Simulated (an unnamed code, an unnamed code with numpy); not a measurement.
# Band extrema and thermoelectric coefficients of Ga2O3, part 3 of 5

Aim: where do the bands of Ga2O3 have their extrema, how heavy are electrons and holes, and what Seebeck coefficient follows?

unnamed code; DFT PBEsol, scalar-relativistic, plane waves, PAW; PAW set soft_1.

So far, gap on the ground-state mesh (eV): step 2 (a first look on a coarse mesh) 1.17; step 3 (relaxation) 1.49; step 4 (tight relaxation) 1.49. The relaxed cell has a, b, c = 2.789, 9.276, 7.149 Å (conventional setting).

**5. Band mesh and path**

A mesh of 12×12×6 points at fixed density shows where the extrema lie and feeds the interpolation.

Contents of input.yaml:

```yaml
crystal:
  lattice:
    - [1.3945063439, -4.6378432541, 0.0]
    - [1.3945063439, 4.6378432541, 0.0]
    - [0.0, 0.0, 7.1493966736]
  atoms:
    - { symbol: Ga, position: [0.2483981995, 0.7516018005, 0.75] }
    - { symbol: Ga, position: [0.7516018005, 0.2483981995, 0.25] }
    - { symbol: Ga, position: [0.0, 0.0, 0.0] }
    - { symbol: Ga, position: [0.0, 0.0, 0.5] }
    - { symbol: O, position: [0.3618103884, 0.6381896116, 0.42580924] }
    - { symbol: O, position: [0.6381896116, 0.3618103884, 0.57419076] }
    - { symbol: O, position: [0.6381896116, 0.3618103884, 0.92580924] }
    - { symbol: O, position: [0.3618103884, 0.6381896116, 0.07419076] }
    - { symbol: O, position: [0.1052975012, 0.8947024988, 0.25] }
    - { symbol: O, position: [0.8947024988, 0.1052975012, 0.75] }
kpoints:
  mp_grid: { grid: [8, 8, 4] }
  band_path:
    path:
      - [[0.0, 0.0, 0.0], [-0.5, 0.5, 0.0], [-0.2726021, 0.7273979, 0.0]]
      - [[0.2726021, 0.2726021, 0.0], [0.0, 0.0, 0.0], [0.0, 0.0, 0.5], [0.2726021, 0.2726021, 0.5]]
      - [[-0.2726021, 0.7273979, 0.5], [-0.5, 0.5, 0.5], [-0.5, 0.5, 0.0]]
      - [[0.0, 0.0, 0.0], [0.0, 0.5, 0.0], [0.0, 0.5, 0.5], [0.0, 0.0, 0.5], [-0.5, 0.5, 0.5]]
    npoints: 8
hamiltonian:
  xc: pbesol
  pseudopotentials: { kind: paw, paw: { folder: soft_1 }, xc_functional: pbe }
scf:
  occupations: { method: gaussian, width: 0.01 }
  n_extra_bands: 16
output:
  eigenvalues: true
  boltztrap: { nscf_kmesh: [12, 12, 6] }
basis:
  ecutwfc: 600.0
checkpoint:
  read: start.run
  write: ck
  compress: false
  write_wavefunctions: false
  write_every: 100000
```

Run with:

```
> dft run input.yaml --threads 8 --pin off --max-ram 16384MiB --backend cpu --events-out ev --progress --plain --runs-dir out
```

Numbers of over 12 decimals in the logs are rounded to 6 here.

Output:

```text
Warning: checkpoint.read: basis.xc_grid differs: saved 2, current 1 (points along each axis for each point of the dense box; where the key is left out runs that use forces, runs that use the stress, dielectric runs by a finite field, finite-displacement phonons, runs of phonons.displacement_patterns under a GGA or a meta-GGA, phonons by method: dfpt, dielectric runs by the response, runs on support functions, runs on [...]
[...]
Crystal: 10 atoms, lattice volume = 92.477 Å³
Basis set: ecut = 600 eV, 3091 PW (Γ)
Bands: 60, of which v1, the nominal top of the filled ones, is band 44 counted from 1 (43 counted from 0)
Symmetry: 8 space group operations
[...]
k-points: 63 of 256
[...]
SCF iter   6: F=-18339.372881 eV  HF=-18339.372881 eV  |F-HF|=0.00e0  |Δ(HF+E_count)|=  3.64e-12  Δρ=3.23e-9  dr2=4.58e-15  ethr=1.00e-12  ⟨swp⟩=1.0  Hψ=7812  notcnv=0
SCF 1 converged in 6 iterations: F = -18339.372881 eV  dr2 = 4.58e-15
[...]
NSCF: frozen V_eff on 92 k-points
[...]
SCF converged after 6 iterations
Free energy (F): -18339.372881 eV
[...]
Internal energy: -18339.372881 eV  (E = F + TS)
E sigma→0 (E₀):  -18339.372881 eV
Fermi energy:    11.223853 eV
[...]
--- Band table (eV; the first three rows and the last of 63) ---
  k-point 0: bands = [... 40 lower, 9.5528, 9.5967, 9.9318, 10.4383, 11.9680, 14.7754, 16.6521, 17.9179, ... 12 higher]
  k-point 1: bands = [... 40 lower, 9.5421, 9.5867, 9.6195, 9.9108, 12.6998, 14.6021, 16.6072, 17.8769, ... 12 higher]
  k-point 2: bands = [... 40 lower, 9.5904, 9.5904, 9.6053, 9.6053, 13.8197, 13.8197, 17.0631, 17.0631, ... 12 higher]
  k-point 62: bands = [... 40 lower, 9.6854, 9.6854, 9.8098, 9.8098, 14.9554, 14.9554, 16.2244, 16.2244, ... 12 higher]
```

The job ended after 16 s (8 threads of Arm Neoverse V1, shared host; peak memory 1.1 GiB; 2.1 min of CPU time).

Electronic bands along the path, in eV, zero at the Fermi level of the run; v1 is the highest filled band, c1 the lowest empty one:

```
     point     v4     v3     v2     v1    c1    c2    c3    c4
         Γ  -1.67  -1.63  -1.29  -0.79  0.74  3.55  5.43  6.69
   halfway  -1.61  -1.53  -1.28  -0.93  2.04  3.56  4.89  5.99
         Y  -1.61  -1.38  -1.22  -1.21  3.31  3.40  4.68  5.45
   halfway  -2.12  -2.10  -1.32  -0.91  4.15  4.44  5.41  5.86
        C0  -2.17  -1.91  -1.70  -1.28  2.40  3.55  5.70  6.79
jump to Σ0  -2.17  -1.91  -1.70  -1.28  2.40  3.55  5.70  6.79
   halfway  -2.02  -1.48  -1.35  -0.94  3.83  4.50  4.78  6.68
         Γ  -1.67  -1.63  -1.29  -0.79  0.74  3.55  5.43  6.69
   halfway  -1.68  -1.64  -1.60  -1.31  1.48  3.38  5.38  6.65
         Z  -1.63  -1.63  -1.62  -1.62  2.60  2.60  5.84  5.84
   halfway  -1.57  -1.57  -1.14  -1.14  4.09  4.09  5.70  5.70
        A0  -1.92  -1.92  -1.14  -1.14  3.41  3.41  5.81  5.81
jump to E0  -1.92  -1.92  -1.14  -1.14  3.41  3.41  5.81  5.81
   halfway  -2.07  -2.07  -1.33  -1.33  4.33  4.33  5.71  5.71
         T  -1.54  -1.54  -1.41  -1.41  3.73  3.73  5.00  5.00
   halfway  -1.63  -1.42  -1.42  -1.31  3.46  3.65  4.64  5.52
         Y  -1.61  -1.38  -1.22  -1.21  3.31  3.40  4.68  5.45
 jump to Γ  -1.67  -1.63  -1.29  -0.79  0.74  3.55  5.43  6.69
   halfway  -1.84  -1.52  -1.43  -0.89  3.71  4.50  5.05  6.57
         S  -1.88  -1.66  -1.58  -1.47  2.25  3.61  5.78  6.70
   halfway  -1.84  -1.72  -1.39  -1.24  2.62  3.69  5.62  6.43
         R  -1.78  -1.78  -1.12  -1.12  3.36  3.36  5.85  5.85
   halfway  -1.80  -1.80  -1.15  -1.15  4.06  4.06  5.78  5.78
         Z  -1.63  -1.63  -1.62  -1.62  2.60  2.60  5.84  5.84
   halfway  -1.60  -1.60  -1.39  -1.39  3.15  3.15  5.28  5.28
         T  -1.54  -1.54  -1.41  -1.41  3.73  3.73  5.00  5.00
```

On this path the gap is indirect, 1.49 eV, with the valence top between Σ0 and Γ and the conduction bottom at Γ. The least direct gap is 1.53 eV.

**6. Search between mesh points**

An extremum need not lie on a mesh point. Small steps around each candidate give slope and curvature, and a Newton step moves towards the true extremum.

input.yaml, the sections that differ from step 5:

```yaml
kpoints:
  mp_grid: { grid: [8, 8, 4] }
output:
  eigenvalues: true
  eigenstates:
    kpoints:
      - [0.0, 0.083333333, 0.0]
      - [0.016254359, 0.099587693, 0.0]
      - [-0.054058679, 0.137392012, 0.0]
      - [0.0, 0.083333333, 0.083333333]
      - [-0.026731691, 0.133052159, 0.0]
      - [0.049718826, 0.056601643, 0.0]
      - [0.011493568, 0.094826901, 0.058925565]
      - [0.011493568, 0.094826901, -0.058925565]
      - [-0.038225258, 0.121558592, 0.058925565]
      - [-0.038225258, 0.121558592, -0.058925565]
      - [-0.016254359, 0.067078974, 0.0]
      - [0.054058679, 0.029274655, 0.0]
      - [0.0, 0.083333333, -0.083333333]
      - [0.026731691, 0.033614507, 0.0]
      - [-0.049718826, 0.110065024, 0.0]
      - [-0.011493568, 0.071839766, -0.058925565]
      - [-0.011493568, 0.071839766, 0.058925565]
      - [0.038225258, 0.045108075, -0.058925565]
      - [0.038225258, 0.045108075, 0.058925565]
# crystal, hamiltonian, scf, basis, checkpoint: as in step 5
```

Output:

```text
[...]
Crystal: 10 atoms, lattice volume = 92.477 Å³
Basis set: ecut = 600 eV, 3091 PW (Γ)
Bands: 60, of which v1, the nominal top of the filled ones, is band 44 counted from 1 (43 counted from 0)
Symmetry: 8 space group operations
[...]
k-points: 63 of 256
[...]
SCF iter   6: F=-18339.372881 eV  HF=-18339.372881 eV  |F-HF|=0.00e0  |Δ(HF+E_count)|=  3.64e-12  Δρ=3.23e-9  dr2=4.58e-15  ethr=1.00e-12  ⟨swp⟩=1.0  Hψ=7812  notcnv=0
SCF 1 converged in 6 iterations: F = -18339.372881 eV  dr2 = 4.58e-15
[...]
SCF converged after 6 iterations
Free energy (F): -18339.372881 eV
[...]
Internal energy: -18339.372881 eV  (E = F + TS)
E sigma→0 (E₀):  -18339.372881 eV
Fermi energy:    11.223853 eV
[...]
--- Band table (eV; the first three rows and the last of 63) ---
  k-point 0: bands = [... 40 lower, 9.5528, 9.5967, 9.9318, 10.4383, 11.9680, 14.7754, 16.6521, 17.9179, ... 12 higher]
  k-point 1: bands = [... 40 lower, 9.5421, 9.5867, 9.6195, 9.9108, 12.6998, 14.6021, 16.6072, 17.8769, ... 12 higher]
  k-point 2: bands = [... 40 lower, 9.5904, 9.5904, 9.6053, 9.6053, 13.8197, 13.8197, 17.0631, 17.0631, ... 12 higher]
  k-point 62: bands = [... 40 lower, 9.6854, 9.6854, 9.8098, 9.8098, 14.9554, 14.9554, 16.2244, 16.2244, ... 12 higher]
```

Run time: 5.6 s. Hardware: 8 threads; peak memory 0.96 GiB.

**7. Locating the extrema**

input.yaml, the sections that differ from step 6:

```yaml
output:
  eigenvalues: true
  eigenstates:
    kpoints:
      - [0.050448239, 0.070909307, 0.0]
      - [0.055866359, 0.076327427, 0.0]
      - [0.03242868, 0.088928867, 0.0]
      - [0.050448239, 0.070909307, 0.027777778]
      - [0.041537676, 0.087482249, 0.0]
      - [0.067021181, 0.061998744, 0.0]
      - [0.054279429, 0.074740497, 0.019641855]
      - [0.054279429, 0.074740497, -0.019641855]
      - [0.037706487, 0.08365106, 0.019641855]
      - [0.037706487, 0.08365106, -0.019641855]
      - [0.04503012, 0.065491188, 0.0]
      - [0.068467799, 0.052889748, 0.0]
      - [0.050448239, 0.070909307, -0.027777778]
      - [0.059358803, 0.054336365, 0.0]
      - [0.033875297, 0.079819871, 0.0]
      - [0.04661705, 0.067078118, -0.019641855]
      - [0.04661705, 0.067078118, 0.019641855]
      - [0.063189992, 0.058167555, -0.019641855]
      - [0.063189992, 0.058167555, 0.019641855]
# crystal, kpoints, hamiltonian, scf, basis, checkpoint: as in step 6
```

Output:

```text
[...]
Crystal: 10 atoms, lattice volume = 92.477 Å³
Basis set: ecut = 600 eV, 3091 PW (Γ)
Bands: 60, of which v1, the nominal top of the filled ones, is band 44 counted from 1 (43 counted from 0)
Symmetry: 8 space group operations
[...]
k-points: 63 of 256
[...]
--- Band table (eV; the first three rows and the last of 63) ---
  k-point 0: bands = [... 40 lower, 9.5528, 9.5967, 9.9318, 10.4383, 11.9680, 14.7754, 16.6521, 17.9179, ... 12 higher]
  k-point 1: bands = [... 40 lower, 9.5421, 9.5867, 9.6195, 9.9108, 12.6998, 14.6021, 16.6072, 17.8769, ... 12 higher]
  k-point 2: bands = [... 40 lower, 9.5904, 9.5904, 9.6053, 9.6053, 13.8197, 13.8197, 17.0631, 17.0631, ... 12 higher]
  k-point 62: bands = [... 40 lower, 9.6854, 9.6854, 9.8098, 9.8098, 14.9554, 14.9554, 16.2244, 16.2244, ... 12 higher]
[key lines of the parts left out:]
SCF converged after 6 iterations
Free energy (F): -18339.372881 eV
Fermi energy:    11.223853 eV
```

Elapsed: 5.7 s, on 8 threads; peak memory 0.96 GiB.

**8. Effective masses**

The curvature is taken from levels at small steps around each extremum, in 13 directions and at two step lengths.

input.yaml, the sections that differ from step 7:

```yaml
output:
  eigenvalues: true
  eigenstates:
    kpoints:
      - [0.0, 0.0, 0.0]
      - [0.001775541, 0.001775541, 0.0]
      - [-0.005905085, 0.005905085, 0.0]
      - [0.0, 0.0, 0.009102895]
      - [-0.002920029, 0.005431023, 0.0]
      - [0.005431023, -0.002920029, 0.0]
      - [0.001255497, 0.001255497, 0.006436718]
      - [0.001255497, 0.001255497, -0.006436718]
      [... 98 more points cut here ...]
# crystal, kpoints, hamiltonian, scf, basis, checkpoint: as in step 7
```

Output:

```text
[...]
Crystal: 10 atoms, lattice volume = 92.477 Å³
Basis set: ecut = 600 eV, 3091 PW (Γ)
Bands: 60, of which v1, the nominal top of the filled ones, is band 44 counted from 1 (43 counted from 0)
Symmetry: 8 space group operations
[...]
k-points: 63 of 256
[...]
SCF iter   6: F=-18339.372881 eV  HF=-18339.372881 eV  |F-HF|=0.00e0  |Δ(HF+E_count)|=  3.64e-12  Δρ=3.23e-9  dr2=4.58e-15  ethr=1.00e-12  ⟨swp⟩=1.0  Hψ=7812  notcnv=0
SCF 1 converged in 6 iterations: F = -18339.372881 eV  dr2 = 4.58e-15
[...]
SCF converged after 6 iterations
Free energy (F): -18339.372881 eV
[...]
Internal energy: -18339.372881 eV  (E = F + TS)
E sigma→0 (E₀):  -18339.372881 eV
Fermi energy:    11.223853 eV
[...]
--- Band table (eV; the first three rows and the last of 63) ---
  k-point 0: bands = [... 40 lower, 9.5528, 9.5967, 9.9318, 10.4383, 11.9680, 14.7754, 16.6521, 17.9179, ... 12 higher]
  k-point 1: bands = [... 40 lower, 9.5421, 9.5867, 9.6195, 9.9108, 12.6998, 14.6021, 16.6072, 17.8769, ... 12 higher]
  k-point 2: bands = [... 40 lower, 9.5904, 9.5904, 9.6053, 9.6053, 13.8197, 13.8197, 17.0631, 17.0631, ... 12 higher]
  k-point 62: bands = [... 40 lower, 9.6854, 9.6854, 9.8098, 9.8098, 14.9554, 14.9554, 16.2244, 16.2244, ... 12 higher]
```

Elapsed: 11 s, on 8 threads; peak memory 0.96 GiB.

This step gave:

| Quantity | Value |
| --- | --- |
| gap | 1.482 eV |
| least direct gap at the extrema | 1.530 eV |

Principal masses from central differences at 0.008 and 0.03 1/Å; none where several bands meet, where no mass tensor could be fitted or where the gap at the point is too small for a parabola. Band extrema:

```
      band           point      k1      k2  k3  valleys in the zone  degeneracy  E - E_VBM (eV)  direct gap there (eV)  m1 (m_e)  m2 (m_e)  m3 (m_e)  DOS mass of one valley (m_e)  conductivity mass (m_e)  non-parabolicity (1/eV)
conduction               Γ       0       0   0                    1           1           1.482                   1.53     0.175     0.185     0.196                         0.185                    0.185                        -
   valence  Γ-SIGMA_0 0.21  0.0572  0.0562   0                    2           1               0                  2.469     0.551      2.34      4.92                          1.85                     1.23                        -
```

Cartesian directions of the cell. Directional masses, by row:

```
      band           point  branch from the edge  offset from the edge (eV)  m along 100 (m_e)  m along 010 (m_e)  m along 001 (m_e)  m along 110 (m_e)  m along 101 (m_e)  m along 011 (m_e)  m along 111 (m_e)
conduction               Γ                     1                          0              0.185              0.196              0.175               0.19               0.18              0.185              0.185
   valence  Γ-SIGMA_0 0.21                     1                          0               2.36               4.84              0.551               3.17              0.889              0.995               1.23
```

Band alignment, in eV, zero at the valence-band maximum:

```
                        energy (eV)
          conduction Γ         1.48
valence Γ-SIGMA_0 0.21         0.00
```

The refined gap is 1.482 eV, 6 meV under the value on the ground-state mesh, which misses an extremum.

**9. Transport from the interpolated bands**

The bands are interpolated by star functions and summed on a fine mesh. With rigid bands and one relaxation time τ, the Seebeck coefficient is free of τ and the conductivities scale with it.

This step: DFT PBEsol, scalar-relativistic, plane waves, PAW; PAW set soft_1 (unnamed code with numpy post-processing).

This step gave:

```
hole density-of-states mass at 300 K     : 3.24 m_e, all valleys
electron density-of-states mass at 300 K : 0.176 m_e, all valleys; rough where light
gap used                                 : 1.482 eV
```

(Continued in part 4 of 5.)

[Launcher and loader lines and one remark on files are left out of these logs.]

[Logs are printed without paths, hosts, clocks, repeated set-up lines and the standing remarks that a program may print on its own settings, such as how far it seeks lower states.]

[Hosts, paths, dates, database ids (printed as entryN), source tags and the programs' standing remarks are cut or masked in the printed files.]
